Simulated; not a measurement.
# TiPd (P4/mmm): ballistic conductance

Is TiPd (P4/mmm) a good ballistic conductor?

Calculated with an electronic-structure code; plane-wave DFT, r2SCAN, PAW files; ballistic transport by layer matching (Landauer), zero bias.

## (1) The structure

The structure is tetragonal, space group P4/mmm (No. 123). Conventional cell: a = 2.815 Å, b = 2.815 Å, c = 3.866 Å, α = 90.00°, β = 90.00°, γ = 90.00°. Ti has 8 Pd at 2.77 Å and 4 Ti at 2.81 Å nearest. Pd has 8 Ti at 2.77 Å and 4 Pd at 2.81 Å nearest. Farther neighbours are not listed.

## (2) Ground state

A single point of the primitive cell comes first: the pressure and the density of states show where the cell and the Fermi level stand, and the states by energy give velocity sums over the whole Fermi surface.

input.yaml reads:

```yaml
crystal:
  lattice:
    - [2.81470904, 0.0, 0.0]
    - [0.0, 2.81470904, 0.0]
    - [0.0, 0.0, 3.86576424]
  atoms:
    - { symbol: Ti, position: [0.0, 0.0, 0.0] }
    - { symbol: Pd, position: [0.5, 0.5, 0.5] }
hamiltonian:
  xc: r2scan
scf:
  occupations: { method: fermi_dirac, width: 0.05 }
kpoints:
  mp_grid: { grid: [14, 14, 11] }
output:
  states_by_energy: { minimum_broadening: 0.025 }
  dos: { projected: false, e_range: [-8, 6], de: 0.05 }
  forces: true
  stress: true
```

On the command line:

```console
dft run input.yaml --threads 2 --pin off --max-ram 4096MiB --backend cpu --events-out ev --progress --plain --runs-dir out
```

Numbers of over 12 decimals in the logs are rounded to 6 here.

What it wrote:

```text
Engine: dft, aarch64-unknown-linux-gnu
Pseudopotentials: kind: paw
Pseudopotential: Ti, paw, valence charge 12, recommended cutoff 500 eV (meta_gga), Ti.paw
Pseudopotential: Pd, paw, valence charge 18, recommended cutoff 500 eV (meta_gga), Pd.paw
Functional definition: r2SCAN
  parameter k0 = 0.174
  parameter k1 = 0.065
  parameter a1 = 4.9479
  exchange = r2scan_x(k0 = k0, k1 = k1, a1 = a1)
  correlation = r2scan_c
Crystal: 2 atoms, lattice volume = 30.627 Å³
Basis set: ecut = 500 eV, 775 PW (Γ), exchange–correlation on 96×96×120 points (64 copies of the dense FFT grid, shifted against one another)
Bands: 19, of which v1, the nominal top of the filled ones, is band 15 counted from 1 (14 counted from 0)
Symmetry: 16 space group operations
Space group: P4/mmm (ITA 123), of the structure as read, at distance tolerance 3.1e-5 Å
k-points: 216 of 2156
Non-local potential: Ti, projectors of the file, l = 0: 3, l = 1: 2, l = 2: 3, l = 3: 1
Non-local potential: Pd, projectors of the file, l = 0: 2, l = 1: 2, l = 2: 2, l = 3: 1
PAW form: soft (Blöchl's): semilocal exchange-correlation on the pseudo side does not see the compensation charge
PAW frozen core: Ti, regenerated for the run's functional (the file was generated under x = pbe(κ = 0.804, μ = 0.219515), c = pbe(β = 0.066725))
PAW frozen core: Pd, regenerated for the run's functional (the file was generated under x = pbe(κ = 0.804, μ = 0.219515), c = pbe(β = 0.066725))
PAW one-centre angular grid: Ti, 590 points (default); XC on 160 Gauss nodes
PAW one-centre angular grid: Pd, 590 points (default); XC on 160 Gauss nodes
Initial density: superposition of atomic densities (neutral atoms: chi_scale 0, normalization atom), corrected by the library's trained network
Initial wavefunctions: pseudopotential atomic-orbital guess
Functional: x = r2scan, c = r2scan; τ floored in thin density (d = 2e-4 eV/Å³)
SCF iter   1: F=—  HF=-9491.172826 eV  |F-HF|=—  |Δ(HF+E_count)|=         —  Δρ=2.54e-2  dr2=3.35e-1  dr2_τ=2.84e-2  ethr=1.77e-3  ⟨swp⟩=5.3  Hψ=16631  notcnv=0
preconditioner: auto → none  [metal: Δε(μ)=0.009 eV  Ē_g=5.474 eV  σ=0.050 eV  W_gap=0.04  n_scr=6 (ndim 8)  ℏωp=25.1 eV  f_vac=0.000  D(μ)=2.25/eV (n_scr^D=28)  sad-step TF]
SCF iter   2: F=—  HF=-9491.181998 eV  |F-HF|=—  |Δ(HF+E_count)|=   9.17e-3  Δρ=1.31e-2  dr2=3.53e-2  dr2_τ=1.21e-2  ethr=1.12e-3  ⟨swp⟩=2.0  Hψ=6580  notcnv=0  defer=4
SCF iter   3: F=—  HF=-9491.180756 eV  |F-HF|=—  |Δ(HF+E_count)|=   1.24e-3  Δρ=4.20e-3  dr2=1.81e-3  dr2_τ=2.56e-4  ethr=1.18e-4  ⟨swp⟩=2.0  Hψ=6383  notcnv=0  defer=4
SCF iter   4: F=—  HF=-9491.181569 eV  |F-HF|=—  |Δ(HF+E_count)|=   8.13e-4  Δρ=2.41e-3  dr2=1.48e-3  dr2_τ=1.24e-4  ethr=6.04e-6  ⟨swp⟩=2.0  Hψ=7028  notcnv=0  defer=4
SCF iter   5: F=—  HF=-9491.181563 eV  |F-HF|=—  |Δ(HF+E_count)|=   6.63e-6  Δρ=5.38e-4  dr2=3.23e-5  dr2_τ=6.98e-6  ethr=4.93e-6  ⟨swp⟩=2.3  Hψ=5830  notcnv=0  defer=4
SCF iter   6: F=—  HF=-9491.181581 eV  |F-HF|=—  |Δ(HF+E_count)|=   1.81e-5  Δρ=1.20e-4  dr2=2.27e-6  dr2_τ=2.55e-7  ethr=1.08e-7  ⟨swp⟩=2.0  Hψ=5570  notcnv=0  defer=4
SCF iter   7: F=-9491.181582 eV  HF=-9491.181582 eV  |F-HF|=3.37e-8  |Δ(HF+E_count)|=   1.04e-6  Δρ=2.14e-5  dr2=6.18e-8  dr2_τ=2.10e-9  ethr=3.33e-10  ⟨swp⟩=3.1  Hψ=16405  notcnv=0
the search or the solves at the SCF's close seem to have found levels that the self-consistency loop had missed (the run counts 1). By its estimate they hold under 1e-12 electrons; where the run keeps them, the occupations were computed again with them
SCF 1 converged in 7 iterations: F = -9491.181582 eV  dr2 = 6.18e-8
  greatest PAW one-centre occupation: 1.003 electrons in one spin orbital (limit 2), on the Pd atom at site 1 (counted from 0), in its partial waves of l = 0
NSCF: frozen V_eff on 8 k-points
SCF converged after 7 iterations
Free energy (F): -9491.181582 eV
Harris-Foulkes:  -9491.181582 eV  (|F-HF|=3.37e-8)
Internal energy: -9491.161833 eV  (E = F + TS)
E sigma→0 (E₀):  -9491.171708 eV
Entropy (-TS):   -0.019748 eV (-9.874 meV/atom)
Fermi energy:    17.682061 eV
--- Per-component energies (eV) ---
  E_band       = -333.744778
  E_kinetic    = 788.023292
  E_local      = -2672.371177  (includes V_loc(G=0)·N_el)
  E_nonlocal   = 222.175449
  E_hartree    = 1097.851205
  E_xc         = -254.542940
  E_vxc        = -368.202759  (∫ρ·V_xc dr)
  E_paw        = -4827.445320  (= ΣΔE_a)
  E_vpaw       = -526.008961  (= ΣTr[D̂ρ^β])
  E_aug_tail   = 0.000204  (compensation charges beyond the density's cutoff)
  E_vtau       = 26.931034  (kinetic-family band-sum trace: ∫τ·v_τ [+ j·A + Jᵃ·Aᵃ] dr)
  E_ewald      = -3844.147002
  E_core_change = -0.705544  (= ΣΔE_core)
  E_smearing   = -0.019748  (= −TS)
  E_closure    = -0.000000  (closes the sum)
  Σ components = -9491.181582   (vs F -9491.181582, Δ=0.00e0)
--- Forces (eV/Å), atoms counted from 1 ---
  atom   1  Ti     0.00000000     0.00000000     0.00000000
  atom   2  Pd     0.00000000    -0.00000000     0.00000000
  max |Σ_I F_I| component: 6.31e-30 eV/Å
--- Stress (GPa, compression-positive) ---
        0.103920       0.000000       0.000000
        0.000000       0.103920       0.000000
        0.000000       0.000000      -0.782642
  P = ⅓ Tr σ = -0.1916 GPa (-1.916 kbar)
--- Band table (eV; the first three rows and the last of 216) ---
  k-point 0: bands = [... 11 lower, 14.5906, 14.5906, 15.6553, 17.1882, 18.4051, 20.5098, 20.5098, 20.8827]
  k-point 1: bands = [... 11 lower, 14.6095, 14.6095, 15.6601, 17.1384, 18.2620, 20.4215, 20.4215, 20.5773]
  k-point 2: bands = [... 11 lower, 14.6616, 14.6616, 15.6732, 17.0039, 17.7786, 19.9472, 20.1923, 20.1923]
  k-point 215: bands = [... 11 lower, 14.8315, 15.6760, 16.6258, 16.6258, 16.7182, 19.9385, 21.6014, 25.9306]
```

Elapsed: 1.7 min, on 2 threads of Arm Neoverse V2, shared host; peak memory 0.96 GiB.

Numbers from this step:

```
free energy             : -9491.1816 eV
energy at zero smearing : -9491.1717 eV
Fermi energy            : 17.68 eV
pressure                : -0.1916 GPa
```

The density of states has structure finer than the step of the table below, so its rows give means over 0.2 eV, whole bins alone (the curve runs from -8 to 1.35 eV). Peaks (eV: height): -4.55: 4.98, -3.95: 3.17, -3.05: 4.41, 0.20: 2.53, 1.25: 4.05.

Cut short of the highest computed levels, where the bands run out. Table of density of states by energy, zero at the Fermi level; means over each step:

| energy (eV) | density of states (states/eV a cell) |
| --- | --- |
| -7.8 | 0 |
| -7.6 | 0.0200 |
| -7.4 | 0.0689 |
| -7.2 | 0.103 |
| -7.0 | 0.129 |
| -6.8 | 0.157 |
| -6.6 | 0.190 |
| -6.4 | 0.223 |
| -6.2 | 0.271 |
| -6.0 | 0.339 |
| -5.8 | 0.543 |
| -5.6 | 0.937 |
| -5.4 | 2.09 |
| -5.2 | 3.20 |
| -5.0 | 4.47 |
| -4.8 | 4.33 |
| -4.6 | 4.64 |
| -4.4 | 3.57 |
| -4.2 | 3.16 |
| -4.0 | 2.74 |
| -3.8 | 2.51 |
| -3.6 | 3.35 |
| -3.4 | 3.66 |
| -3.2 | 3.55 |
| -3.0 | 4.01 |
| -2.8 | 2.29 |
| -2.6 | 1.82 |
| -2.4 | 1.37 |
| -2.2 | 1.24 |
| -2.0 | 0.960 |
| -1.8 | 0.886 |
| -1.6 | 0.872 |
| -1.4 | 1.02 |
| -1.2 | 1.14 |
| -1.0 | 1.28 |
| -0.8 | 1.42 |
| -0.6 | 1.94 |
| -0.4 | 2.24 |
| -0.2 | 2.17 |
| 0.0 | 2.32 |
| 0.2 | 2.47 |
| 0.4 | 2.25 |
| 0.6 | 1.91 |
| 0.8 | 1.62 |
| 1.0 | 1.81 |
| 1.2 | 3.31 |

The pressure of -0.19 GPa shows that this functional would shrink the cell, by an amount that the stiffness sets; the lattice is kept as given.

## (3) Current along the normal of (001)

The cell is set up so that its first two vectors span the (001) plane. A perfect crystal passes every channel, so the count of right-moving states at the Fermi level is the result. The mesh across the current, 30×30, is finer than the density's, because channels open and close sharply across the zone. Energies from -0.27 to 0.27 eV in steps of 0.036 eV cover the slope of the Fermi function at 300 K, so the program can form a conductance.

input.yaml, the sections that differ from step 2:

```yaml
kpoints:
  mp_grid: { grid: [14, 14, 10] }
output:
  transmission:
    leads: [[0, 0]]
    kmesh: [30, 30]
    e_range: [-0.27, 0.27]
    de: 0.036
# crystal, hamiltonian, scf: as in step 2
```

What it wrote:

```text
[...]
Crystal: 2 atoms, lattice volume = 30.627 Å³
Basis set: ecut = 500 eV, 775 PW (Γ), exchange–correlation on 96×96×120 points (64 copies of the dense FFT grid, shifted against one another)
Bands: 19, of which v1, the nominal top of the filled ones, is band 15 counted from 1 (14 counted from 0)
Symmetry: 16 space group operations
[...]
k-points: 216 of 1960
[...]
SCF iter   1: F=—  HF=-9491.172066 eV  |F-HF|=—  |Δ(HF+E_count)|=         —  Δρ=2.56e-2  dr2=3.37e-1  dr2_τ=2.85e-2  ethr=1.77e-3  ⟨swp⟩=5.3  Hψ=16643  notcnv=0
[...]
SCF iter   7: F=-9491.180122 eV  HF=-9491.180122 eV  |F-HF|=4.61e-8  |Δ(HF+E_count)|=   1.14e-6  Δρ=2.44e-5  dr2=7.45e-8  dr2_τ=2.21e-9  ethr=3.33e-10  ⟨swp⟩=1.8  Hψ=11338  notcnv=0
[...]
SCF 1 converged in 7 iterations: F = -9491.180122 eV  dr2 = 7.45e-8
[...]
transmission: 84 of 816 steps passed
transmission: 168 of 816 steps passed
[...]
transmission: 816 of 816 steps passed
SCF converged after 7 iterations
Free energy (F): -9491.180122 eV
[...]
Internal energy: -9491.159824 eV  (E = F + TS)
E sigma→0 (E₀):  -9491.169973 eV
Entropy (-TS):   -0.020298 eV (-10.149 meV/atom)
Fermi energy:    17.673970 eV
[...]
--- Band table (eV; the first three rows and the last of 216) ---
  k-point 0: bands = [... 11 lower, 14.5931, 14.5931, 15.6550, 17.1855, 18.4032, 20.5077, 20.5077, 20.8829]
  k-point 1: bands = [... 11 lower, 14.6159, 14.6159, 15.6608, 17.1256, 18.2291, 20.4018, 20.4018, 20.5202]
  k-point 2: bands = [... 11 lower, 14.6777, 14.6777, 15.6762, 16.9673, 17.6338, 19.8233, 20.1346, 20.1346]
  k-point 215: bands = [... 11 lower, 15.1145, 15.3871, 16.5825, 16.5825, 16.7181, 19.9228, 21.5972, 26.4611]
--- Transmission ---
  basis      : 89 plane waves across, 6 finite elements along
  points     : 136, standing for a mesh of 30 x 30
  filling    : by the input's occupations and mesh, since the crystals that have channels conduct as metals do. If one of these is a semiconductor, that mesh has misplaced its level
  energies   : 16 from -0.270000 to 0.270000 eV about the Fermi level, 0.036000 eV apart; the leads are filled to 0.000000 eV, and channels, transmission and decay are at 0.018000 eV
  crystal 0  : Ti1Pd1, at the sites [0, 0], period 3.8658 Å: whole cells are its period
    offset         : up to 0.0000 Å between an atom of the period and one for which it stands
    filled         : 1.0 meV over the level at which it is neutral
    channels       : 1.173333e0 a spin
    conductance    : 1.1670e15 S/m² at 300 K; may be off by some 0.0 % by where its bands' edges are placed, 4.0 % from the k-mesh, 0.0 % from the distance to neutral
    slowest decay  : 0.0085 /Å at (0.5000, 0.1333)
```

Elapsed: 1.7 min, on 2 threads; peak memory 0.45 GiB; 3.2 min of CPU time.

This step gave:

- free energy: -9491.1801 eV
- energy at zero smearing: -9491.1700 eV
- Fermi energy: 17.67 eV
- cell area: 7.923 Å²
- ballistic conductance of the lead: 1.17e15 S/m²
- estimated errors of the lead's conductance: 0, 4, 0 % (band edges, k-mesh, distance from neutral)
- lead conductance per cell: 1.193 G₀

Per spin. Table of open channels, zone mean, lead by energy, zero at the Fermi level:

| energy (eV) | open channels, zone mean, lead |
| --- | --- |
| -0.270 | 1.26 |
| -0.234 | 1.23 |
| -0.198 | 1.19 |
| -0.162 | 1.18 |
| -0.126 | 1.18 |
| -0.090 | 1.20 |
| -0.054 | 1.21 |
| -0.018 | 1.19 |
| 0.018 | 1.17 |
| 0.054 | 1.2 |
| 0.090 | 1.19 |
| 0.126 | 1.17 |
| 0.162 | 1.16 |
| 0.198 | 1.17 |
| 0.234 | 1.16 |
| 0.270 | 1.14 |

Open channels over k1 and k2. At -0.0180 eV from the Fermi level (the log's summary may quote the solved energy on the other side of it).

Ten even steps from '_' (0.00) to '@' (3.00), each cell a mean:
```
@@@@@@@@@@%%++----------------------------------++%%@@@@@@@@
@@@@@@%%==------------------------------------------==%%@@@@
@@@@##--------------------------------------------------##@@
@@%%--------------------::----------::--------------------%%
##==--------------------__..------..__--------------------==
**----------------------__::------::__----------------------
------------------------------------------------------------
++----------------------------------------------------------
##----------______--------------------------______----------
@@------------..------------------------------..------------
@@----------------------------------------------------------
@@------------::------------------------------::------------
%%----------..__..--------------------------..__..----------
**----------::::::--------------------------::::::----------
------------------------------------------------------------
++----------------------..----------..----------------------
##----------------------____------____----------------------
@@##--------------------..----------..--------------------##
@@@@++--------------------------------------------------++@@
@@@@@@##----------------------------------------------##@@@@
@@@@@@@@%%**==----------------------------------==**%%@@@@@@
@@@@@@@@@@@@@@++++----++++%%%%%%%%%%++++----++++@@@@@@@@@@@@
```
Columns: k1 (b1) from -0.5 to 0.467; rows upwards: k2 (b2) from -0.5 to 0.467.

K parallel (0, 0); listed up to 1.5 Å⁻¹. The Im kz of the slowest decaying states by energy, zero at the Fermi level:

```csv
energy (eV),decay 1 (Å⁻¹),decay 2 (Å⁻¹),decay 3 (Å⁻¹),decay 4 (Å⁻¹)
-0.270,0.291,0.545,0.594,1.05
-0.234,0.312,0.541,0.591,1.05
-0.198,0.331,0.536,0.589,1.05
-0.162,0.348,0.532,0.586,1.05
-0.126,0.365,0.528,0.583,1.06
-0.090,0.380,0.523,0.580,1.06
-0.054,0.394,0.518,0.577,1.06
-0.018,0.407,0.514,0.574,1.06
0.018,0.420,0.509,0.570,1.06
0.054,0.432,0.503,0.567,1.06
0.090,0.444,0.498,0.563,1.06
0.126,0.455,0.492,0.559,1.06
0.162,0.465,0.487,0.556,1.06
0.198,0.475,0.481,0.552,1.06
0.234,0.474,0.485,0.548,1.06
0.270,0.468,0.494,0.544,1.06
```

The program's largest error estimate for it is 4 %, from the k-mesh.

By hand: G/A = G0 N/A = 7.748×10⁻⁵ S × 1.193 / 7.923×10⁻²⁰ m² = 1.17×10¹⁵ S/m², with N the thermal mean of the channels per spin.

(Part 1 of 3 ends here.)

[Logs are printed without paths, hosts, clocks, repeated set-up lines and the standing remarks that a program may print on its own settings, such as how far it seeks lower states.]

[Hosts, paths, dates, database ids (printed as entryN), source tags and the programs' standing remarks are cut or masked in the printed files.]
